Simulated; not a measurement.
**How fast states decay through CSO**

Aim: the decay constants that govern tunnelling through CSO.

Program: an electronic-structure code. Level of theory: PBE DFT, plane waves, PAW files, in the first sound run; inputs show where later runs differ. Results are calculated unless marked as measured.

Most raw output is cut from this account.

### 1. The structure

It takes space group R3m (No. 160, trigonal). Conventional cell: a = 6.588 Å, b = 6.588 Å, c = 6.071 Å, α = 90.00°, β = 90.00°, γ = 120.00°. Nearest to C lie 1 O at 1.18 Å and 1 S at 1.56 Å. S has 1 C at 1.56 Å nearest. O has 1 C at 1.18 Å nearest. Farther neighbours and most contacts between anions are not listed.

### 2. The bulk crystal and its band edges

The energy window and the wavevectors of the next steps follow from the band edges, so these are searched first, off the mesh as well.

input.yaml reads:

```yaml
crystal:
  lattice:
    - [3.2939890256, 1.9017854506, 2.0235195782]
    - [-3.2939890256, 1.9017854506, 2.0235195782]
    - [0.0, -3.8035709013, 2.0235195782]
  atoms:
    - { symbol: C, position: [0.797703, 0.797703, 0.797703] }
    - { symbol: S, position: [0.541004, 0.541004, 0.541004] }
    - { symbol: O, position: [0.991493, 0.991493, 0.991493] }
kpoints:
  mp_grid: { grid: [6, 6, 6] }
  band_path: { path: [VBM, CBM], npoints: 30 }
scf:
  occupations: { method: fixed }
hamiltonian:
  xc: pbe
output:
  eigenvalues: true
```

Launch:

```sh
$ dft run input.yaml --threads 2 --pin off --max-ram 4096MiB --backend cpu --events-out ev --progress --plain --runs-dir out
```

It took 18 s on 2 threads of Arm Neoverse N1, shared host; peak memory 0.31 GiB; 21 s of CPU time.

This step gave:

| Quantity | Value |
| --- | --- |
| free energy | -1719.5680 eV |
| Fermi energy | -1.755 eV |
| gap on the k-mesh | 4.923 eV |
| gap on path | 4.901 eV, by band count; negative where bands overlap |
| direct gap on path | 5.049 eV |
| edge places on path | 0, 0.9124 1/A along the path |

The electronic bands at the labelled points (eV, zero at the Fermi level (highest filled level under fixed occupations); v1 is the highest filled band, c1 the lowest empty one):

```tsv
point	v4	v3	v2	v1	c1	c2	c3
VBM	-4.22	-4.11	-0.42	0.00	5.07	5.50	8.04
halfway	-4.14	-4.10	-0.25	-0.09	5.00	5.17	6.40
CBM	-4.12	-4.03	-0.16	-0.15	4.90	5.02	6.15
```

The searched edges give 4.90 eV, under the 4.92 eV of the mesh, which misses an edge.

### 3. Decaying states in the gap, plane (110), k-mesh 7×7×7

This step: PBE DFT, plane waves, PAW files; complex bands by layer matching along the plane's normal.

The same crystal is laid in a cell whose first two vectors span the (110) plane (indices of the standard conventional cell, whose axes can be ordered otherwise than in the bulk input). At fixed energy and wavevector in the plane the solver finds all kz, real and complex. A few wavevectors are listed, (0, 0), (0.0938, -0.0417) and (-0.1354, 0.1875) in units of the plane's reciprocal vectors; the slowest state needn't be among them.

input.yaml reads:

```yaml
crystal:
  lattice:
    - [4.3083387848, 0.0, 0.0]
    - [-1.4571483228, 5.3593279709, 0.0]
    - [-0.7285741614, 2.6796639855, 3.2939890256]
  atoms:
    - { symbol: C, position: [0.202297, 0.202297, 0.0] }
    - { symbol: S, position: [0.458996, 0.458996, 0.0] }
    - { symbol: O, position: [0.008507, 0.008507, 0.0] }
kpoints:
  mp_grid: { grid: [7, 7, 7] }
scf:
  occupations: { method: fixed }
hamiltonian:
  xc: pbe
output:
  eigenvalues: true
  transmission:
    leads: [[0, 0]]
    kpoints: [[0.0, 0.0], [0.0938, -0.0417], [-0.1354, 0.1875]]
    e_range: [-1.0, 5.9]
    de: 0.14
```

The job ended after 54 s (2 threads; peak memory 0.5 GiB).

Numbers from this step:

```yaml
fermi_energy: -1.762 eV
gap_on_the_k_mesh: 4.920 eV
level_to_which_the_leads_are_filled: 2.460 eV from the Fermi level
decay_constant_at_the_filling_level_zone_centre: 0.6517 Å⁻¹
decay_constant_at_the_filling_level_slowest_listed_point: 0.6517 Å⁻¹
```

K parallel (0, 0); values up to 1.5 1/Å, a degenerate pair printed once or twice; energies at which all values exceed this have no row. The Im kz of the slowest decaying states by energy, zero at the highest filled level on the SCF mesh:

```tsv
energy (eV)	decay 1 (Å⁻¹)	decay 2 (Å⁻¹)	decay 3 (Å⁻¹)	decay 4 (Å⁻¹)
-1.00	0.671	1.04	1.07	1.44
-0.72	0.606	0.933	1.09	1.42
-0.44	0.490	0.793	1.12	1.40
-0.16	0.0665	0.436	1.13	1.38
-0.02	0.336	0.527	0.571	1.13
0.12	0.443	0.588	0.654	0.691
0.40	0.546	0.657	0.706	0.828
0.68	0.607	0.701	0.713	0.892
0.96	0.677	0.728	0.931	1.13
1.24	0.684	0.746	0.956	1.13
1.52	0.685	0.756	0.973	1.12
1.80	0.681	0.760	0.985	1.11
2.08	0.672	0.759	0.992	1.10
2.36	0.659	0.754	0.996	1.09
2.50	0.652	0.750	0.997	1.08
2.78	0.633	0.739	0.998	1.07
3.06	0.611	0.724	0.996	1.05
3.34	0.583	0.705	0.993	1.03
3.62	0.550	0.680	0.989	1.01
3.90	0.509	0.649	0.976	0.986
4.18	0.456	0.609	0.830	0.985
4.46	0.385	0.552	0.709	0.990
4.74	0.266	0.454	0.537	0.971
5.02	0.124	0.133	0.951	1.10
5.30	0.0744	0.161	0.480	0.930
5.58	0.0887	0.395	0.555	0.911
5.86	0.513	0.589	0.895	1.12
```

K parallel (0.0938, -0.0417); values up to 1.5 1/Å, a degenerate pair printed once or twice; energies at which all values exceed this have no row. Table of Im kz of the slowest decaying states by energy, zero at the highest filled level on the SCF mesh:

```tsv
energy (eV)	decay 1 (Å⁻¹)	decay 2 (Å⁻¹)	decay 3 (Å⁻¹)	decay 4 (Å⁻¹)
-1.00	0.715	0.932	1.12	1.48
-0.72	0.641	0.851	1.14	1.46
-0.30	0.377	0.643	1.15	1.42
-0.02	0.332	0.532	0.595	1.15
0.40	0.560	0.700	0.741	1.15
0.68	0.631	0.700	0.795	1.15
1.10	0.688	0.842	1.14	1.32
1.38	0.692	0.860	1.13	1.29
1.80	0.688	0.840	0.910	1.12
2.08	0.680	0.826	0.932	1.11
2.36	0.668	0.813	0.947	1.09
2.78	0.642	0.789	0.960	1.07
3.06	0.620	0.769	0.965	1.05
3.48	0.578	0.733	0.969	1.02
3.76	0.542	0.703	0.971	0.995
4.18	0.468	0.643	0.945	0.977
4.46	0.396	0.586	0.766	0.990
4.88	0.123	0.412	0.468	0.964
5.16	0.228	0.365	0.946	1.08
5.58	0.163	0.390	0.554	0.922
5.86	0.499	0.593	0.910	1.12
```

K parallel (-0.1354, 0.1875); values up to 1.5 1/Å, a degenerate pair printed once or twice; energies at which all values exceed this have no row. Im kz of the slowest decaying states against energy, zero at the highest filled level on the SCF mesh:

```tsv
energy (eV)	decay 1 (Å⁻¹)	decay 2 (Å⁻¹)	decay 3 (Å⁻¹)	decay 4 (Å⁻¹)
-1.000	0.703	0.912	1.16	-
-0.440	0.507	0.753	1.15	-
-0.020	0.438	0.554	1.14	1.48
0.540	0.675	0.746	0.816	1.12
0.960	0.719	0.810	0.869	1.11
1.520	0.739	0.837	0.921	1.09
1.940	0.739	0.836	0.952	1.07
2.500	0.724	0.819	0.986	1.03
3.060	0.696	0.786	0.986	1.02
3.480	0.667	0.750	0.939	1.08
4.040	0.617	0.681	0.845	1.06
4.460	0.538	0.586	0.600	0.923
5.020	1.01	1.02	1.37	1.40
5.440	0.277	0.318	0.500	1.00
```

At the listed wavevectors the last open channel is at -0.16 eV and the next at +5.02 eV on the grid. At +2.50 eV, the grid energy nearest the filling level (the middle of the gap on the SCF mesh), the slowest state at the listed wavevectors decays with κ = 0.652 Å⁻¹, its amplitude falling by e over 1.5 Å. Through 1 nm of this crystal that state's transmission falls by exp(−2 × 0.652 Å⁻¹ × 10 Å) = 2.2e-6.

### 4. Decay over the two-dimensional zone

The listed points could miss the slowest state, so one energy near mid-gap is solved on a mesh of 12×12.

input.yaml, the sections that differ from step 3:

```yaml
output:
  eigenvalues: true
  transmission: { leads: [[0, 0]], kmesh: [12, 12], e_range: [2.45, 2.46], de: 0.05 }
# crystal, kpoints, scf, hamiltonian: as in step 3
```

The job ended after 2.1 min (2 threads; peak memory 0.49 GiB; 3.4 min of CPU time).

Numbers from this step:

| Quantity | Value |
| --- | --- |
| least decay constant on the mesh | 0.6546 Å⁻¹ |

Slowest decay constant (1/Å; 0 where a channel is open) over k1 and k2. At 2.4500 eV from the Fermi level.

Ten even steps from '_' (0.655) to '@' (0.869):
```
====++####**++==++@@++==
==++++**##++==----@@**==
++++++==++++--::--##**++
++++==--::::::--==++++**
**++--::..____....--==**
**++==::..______..::==++
****==--....____..::--++
++**++++==--::::::--==++
++++**##--::--++++==++++
====**@@----==++##**++++
====++@@++==++**####++==
====++%%**++##++**%%++==
```
Columns: k1 (b1) from -0.5 to 0.417; rows upwards: k2 (b2) from -0.5 to 0.417.

The least value on the mesh is 0.655 Å⁻¹ at +2.45 eV. At that energy the listed points give about 0.654 Å⁻¹ by interpolation, so the mesh holds no clearly slower state.

### 5. Complex bands, plane (101), k-mesh 6×6×6

The same for the (101) plane, at (0, 0), (0.0938, 0.0938) and (0, -0.5), to see how the decay depends on direction.

input.yaml reads:

```yaml
crystal:
  lattice:
    - [4.3083387848, 0.0, 0.0]
    - [-0.7285741614, 4.2462881174, 0.0]
    - [0.7285741614, 0.8642288334, 4.1574116105]
  atoms:
    - { symbol: C, position: [0.202297, 0.202297, 0.797703] }
    - { symbol: S, position: [0.458996, 0.458996, 0.541004] }
    - { symbol: O, position: [0.008507, 0.008507, 0.991493] }
kpoints:
  mp_grid: { grid: [6, 6, 6] }
scf:
  occupations: { method: fixed }
hamiltonian:
  xc: pbe
output:
  eigenvalues: true
  transmission:
    leads: [[0, 0]]
    kpoints: [[0.0, 0.0], [0.0938, 0.0938], [0.0, -0.5]]
    e_range: [-1.0, 5.9]
    de: 0.14
```

Run time: 31 s. Hardware: 2 threads; peak memory 0.42 GiB.

This step gave:

```
Fermi energy                                              : -1.755 eV
gap on the k-mesh                                         : 4.923 eV
level to which the leads are filled                       : 2.461 eV from the Fermi level
decay constant at the filling level, zone centre          : 0.5986 Å⁻¹
decay constant at the filling level, slowest listed point : 0.5986 Å⁻¹
```

K parallel (0, 0); values up to 1.5 1/Å, a degenerate pair printed once or twice; energies at which all values exceed this have no row. Im kz of the slowest decaying states against energy, zero at the highest filled level on the SCF mesh:

```tsv
energy (eV)	decay 1 (Å⁻¹)	decay 2 (Å⁻¹)	decay 3 (Å⁻¹)	decay 4 (Å⁻¹)
-1.00	0.599	0.710	0.834	0.958
-0.72	0.457	0.712	0.740	0.980
-0.44	0.120	0.594	0.711	1.000
-0.16	0.209	0.707	1.02	1.45
-0.02	0.270	0.703	1.03	1.44
0.12	0.377	0.399	0.698	1.04
0.40	0.492	0.612	0.684	1.05
0.68	0.566	0.662	0.711	1.07
0.96	0.627	0.773	1.08	1.34
1.24	0.632	0.815	1.09	1.31
1.52	0.631	0.844	1.10	1.28
1.80	0.627	0.865	1.11	1.24
2.08	0.618	0.880	1.12	1.21
2.36	0.606	0.890	1.13	1.17
2.50	0.599	0.893	1.13	1.15
2.78	0.581	0.896	1.11	1.13
3.06	0.560	0.897	1.07	1.14
3.34	0.535	0.894	1.02	1.14
3.62	0.505	0.888	0.963	1.14
3.90	0.469	0.879	0.898	1.14
4.18	0.425	0.819	0.867	1.14
4.46	0.367	0.713	0.851	1.14
4.74	0.282	0.539	0.830	1.13
5.02	0.213	0.799	1.13	1.18
5.30	0.191	0.587	0.735	1.12
5.58	0.0944	0.165	0.729	1.12
5.86	0.326	0.762	1.07	1.11
```

K parallel (0.0938, 0.0938); values up to 1.5 1/Å, a degenerate pair printed once or twice; energies at which all values exceed this have no row. Im kz of the slowest decaying states against energy, zero at the highest filled level on the SCF mesh:

```tsv
energy (eV)	decay 1 (Å⁻¹)	decay 2 (Å⁻¹)	decay 3 (Å⁻¹)	decay 4 (Å⁻¹)
-1.000	0.680	0.736	0.784	0.884
-0.440	0.307	0.525	0.730	0.924
-0.020	0.297	0.717	0.950	1.49
0.540	0.580	0.626	0.695	0.978
0.960	0.627	0.699	0.722	0.995
1.520	0.64	0.698	0.785	1.01
1.940	0.634	0.689	0.809	1.02
2.500	0.611	0.665	0.819	1.03
3.060	0.571	0.631	0.811	1.03
3.480	0.528	0.597	0.793	1.03
4.040	0.446	0.539	0.748	1.00
4.460	0.347	0.479	0.671	0.916
5.020	0.363	0.886	0.908	1.22
5.440	0.271	0.448	0.819	0.914
```

K parallel (0, -0.5); values up to 1.5 1/Å, a degenerate pair printed once or twice; energies at which all values exceed this have no row. Table of Im kz of the slowest decaying states by energy, zero at the highest filled level on the SCF mesh:

```tsv
energy (eV)	decay 1 (Å⁻¹)	decay 2 (Å⁻¹)	decay 3 (Å⁻¹)	decay 4 (Å⁻¹)
-1.00	0.529	0.779	0.901	0.976
-0.72	0.426	0.701	0.887	0.938
-0.44	0.118	0.558	0.884	0.902
-0.16	0.116	0.868	0.885	1.22
-0.02	0.336	0.850	0.885	1.22
0.12	0.388	0.446	0.832	0.885
0.40	0.572	0.619	0.787	0.885
0.68	0.648	0.742	0.883	1.19
0.96	0.698	0.762	0.880	1.17
1.24	0.732	0.774	0.877	1.16
1.52	0.753	0.780	0.873	1.14
1.80	0.765	0.782	0.870	1.12
2.08	0.768	0.781	0.866	1.10
2.36	0.763	0.776	0.863	1.07
2.50	0.758	0.773	0.861	1.06
2.78	0.744	0.765	0.857	1.03
3.06	0.725	0.755	0.850	1.00
3.34	0.700	0.742	0.841	0.970
3.62	0.669	0.727	0.828	0.934
3.90	0.630	0.707	0.811	0.896
4.18	0.579	0.684	0.785	0.856
4.46	0.507	0.652	0.747	0.817
4.74	0.387	0.606	0.689	0.780
5.02	0.371	0.593	0.612	0.742
5.30	0.456	0.624	0.696	0.973
5.58	0.225	0.600	0.625	0.640
5.86	0.399	0.577	0.627	0.661
```

At the listed wavevectors the last open channel is at -0.02 eV and the next at +5.02 eV on the grid. At +2.50 eV, the grid energy nearest the filling level (the middle of the gap on the SCF mesh), the slowest state at the listed wavevectors decays with κ = 0.599 Å⁻¹, its amplitude falling by e over 1.7 Å; the first such run, plane (110), gave 0.652 Å⁻¹.

### 6. Band edges at another level, cutoff 500 eV

This step: r2SCAN DFT, plane waves, PAW files.

The edges again with r2SCAN, at the same atoms. Against that run the cutoff is 500 eV against 420.

input.yaml reads:

```yaml
crystal:
  lattice:
    - [3.2939890256, 1.9017854506, 2.0235195782]
    - [-3.2939890256, 1.9017854506, 2.0235195782]
    - [0.0, -3.8035709013, 2.0235195782]
  atoms:
    - { symbol: C, position: [0.797703, 0.797703, 0.797703] }
    - { symbol: S, position: [0.541004, 0.541004, 0.541004] }
    - { symbol: O, position: [0.991493, 0.991493, 0.991493] }
kpoints:
  mp_grid: { grid: [6, 6, 6] }
  band_path: { path: [VBM, CBM], npoints: 30 }
scf:
  occupations: { method: fixed }
hamiltonian:
  xc: r2scan
output:
  eigenvalues: true
```

Elapsed: 36 s, on 2 threads; peak memory 0.43 GiB.

Numbers from this step:

- free energy: -1725.0561 eV
- Fermi energy: -2.101 eV
- gap on the k-mesh: 5.376 eV
- gap on path: 5.350 eV, by band count; negative where bands overlap
- direct gap on path: 5.482 eV
- edge places on path: 0, 0.6527 1/A along the path

Electronic bands along the path, in eV, zero at the Fermi level (highest filled level under fixed occupations); v1 is the highest filled band, c1 the lowest empty one:

```tsv
point	v4	v3	v2	v1	c1	c2	c3
VBM	-4.37	-4.25	-0.43	0.00	5.52	5.97	8.70
halfway	-4.28	-4.25	-0.32	-0.05	5.43	5.65	7.52
CBM	-4.26	-4.20	-0.16	-0.15	5.35	5.45	6.70
```

The searched edges give 5.35 eV, under the 5.38 eV of the mesh, which misses an edge.

### 7. Complex bands at another level, cutoff 500 eV

This step: r2SCAN DFT, plane waves, PAW files; complex bands by layer matching along the plane's normal.

The complex bands at that level, over its own gap, at (0, 0) and (0.0885, -0.0365).

input.yaml reads:

```yaml
crystal:
  lattice:
    - [4.3083387848, 0.0, 0.0]
    - [-1.4571483228, 5.3593279709, 0.0]
    - [-0.7285741614, 2.6796639855, 3.2939890256]
  atoms:
    - { symbol: C, position: [0.202297, 0.202297, 0.0] }
    - { symbol: S, position: [0.458996, 0.458996, 0.0] }
    - { symbol: O, position: [0.008507, 0.008507, 0.0] }
kpoints:
  mp_grid: { grid: [7, 7, 7] }
scf:
  occupations: { method: fixed }
hamiltonian:
  xc: r2scan
output:
  eigenvalues: true
  transmission:
    leads: [[0, 0]]
    kpoints: [[0.0, 0.0], [0.0885, -0.0365]]
    e_range: [-1.0, 6.35]
    de: 0.15
```

Run time: 64 s. Hardware: 2 threads; peak memory 0.72 GiB; 1.7 min of CPU time.

This step gave:

| Item | Value |
| --- | --- |
| Fermi energy | -2.108 eV |
| gap on the k-mesh | 5.372 eV |
| level to which the leads are filled | 2.686 eV from the Fermi level |
| decay constant at the filling level, zone centre | 0.6648 Å⁻¹ |
| decay constant at the filling level, slowest listed point | 0.6648 Å⁻¹ |

K parallel (0, 0); values up to 1.5 1/Å, a degenerate pair printed once or twice; energies at which all values exceed this have no row. Table of Im kz of the slowest decaying states by energy, zero at the highest filled level on the SCF mesh:

```tsv
energy (eV)	decay 1 (Å⁻¹)	decay 2 (Å⁻¹)	decay 3 (Å⁻¹)	decay 4 (Å⁻¹)
-1.00	0.671	1.06	1.06	1.46
-0.70	0.599	0.919	1.12	1.44
-0.25	0.274	0.633	1.14	1.41
0.05	0.401	0.604	0.629	1.15
0.50	0.573	0.685	0.723	0.860
0.80	0.633	0.723	0.724	0.916
1.25	0.697	0.757	0.963	1.14
1.55	0.700	0.769	0.982	1.14
2.00	0.694	0.775	0.999	1.12
2.30	0.685	0.774	1.00	1.11
2.60	0.673	0.768	1.01	1.10
3.05	0.646	0.751	1.01	1.08
3.35	0.624	0.736	1.00	1.06
3.80	0.581	0.703	0.998	1.03
4.10	0.544	0.675	0.993	1.000
4.55	0.472	0.617	0.832	0.986
4.85	0.403	0.560	0.714	0.997
5.30	0.182	0.369	0.387	0.966
5.60	0.189	0.391	0.945	1.11
6.05	0.141	0.383	0.553	0.913
6.35	0.509	0.587	0.895	1.13
```

K parallel (0.0885, -0.0365); values up to 1.5 1/Å, a degenerate pair printed once or twice; energies at which all values exceed this have no row. The Im kz of the slowest decaying states by energy, zero at the highest filled level on the SCF mesh:

```tsv
energy (eV)	decay 1 (Å⁻¹)	decay 2 (Å⁻¹)	decay 3 (Å⁻¹)	decay 4 (Å⁻¹)
-1.00	0.707	0.942	1.14	1.49
-0.70	0.627	0.854	1.15	1.47
-0.40	0.475	0.725	1.16	1.45
-0.10	0.175	0.417	0.505	1.16
0.05	0.401	0.605	0.642	1.16
0.20	0.489	0.685	0.687	1.16
0.50	0.586	0.718	0.771	1.16
0.80	0.655	0.710	0.819	1.16
1.10	0.698	0.850	1.15	1.34
1.40	0.705	0.870	1.15	1.32
1.70	0.705	0.852	0.913	1.14
2.00	0.701	0.841	0.939	1.13
2.30	0.692	0.830	0.956	1.12
2.60	0.680	0.818	0.967	1.10
2.75	0.672	0.810	0.971	1.10
3.05	0.654	0.794	0.977	1.08
3.35	0.632	0.774	0.980	1.06
3.65	0.605	0.751	0.981	1.04
3.95	0.573	0.723	0.981	1.02
4.25	0.533	0.689	0.981	0.988
4.55	0.482	0.647	0.918	0.984
4.85	0.413	0.590	0.764	0.997
5.15	0.299	0.500	0.599	0.979
5.45	0.165	0.266	0.960	1.09
5.75	0.235	0.466	0.941	1.10
6.05	0.191	0.378	0.552	0.923
6.35	0.0807	0.497	0.590	0.909
```

At +2.75 eV, the grid energy nearest the filling level (the middle of the gap on the SCF mesh), the slowest state at the listed wavevectors decays with κ = 0.665 Å⁻¹, its amplitude falling by e over 1.5 Å; the first such run, plane (110), gave 0.652 Å⁻¹ over as many of its listed wavevectors.

(Continued in part 2 of 2.)

[Logs are printed without paths, hosts, clocks, repeated set-up lines and the standing remarks that a program may print on its own settings, such as how far it seeks lower states.]

[Hosts, paths, dates, database ids (printed as entryN), source tags and the programs' standing remarks are cut or masked in the printed files.]
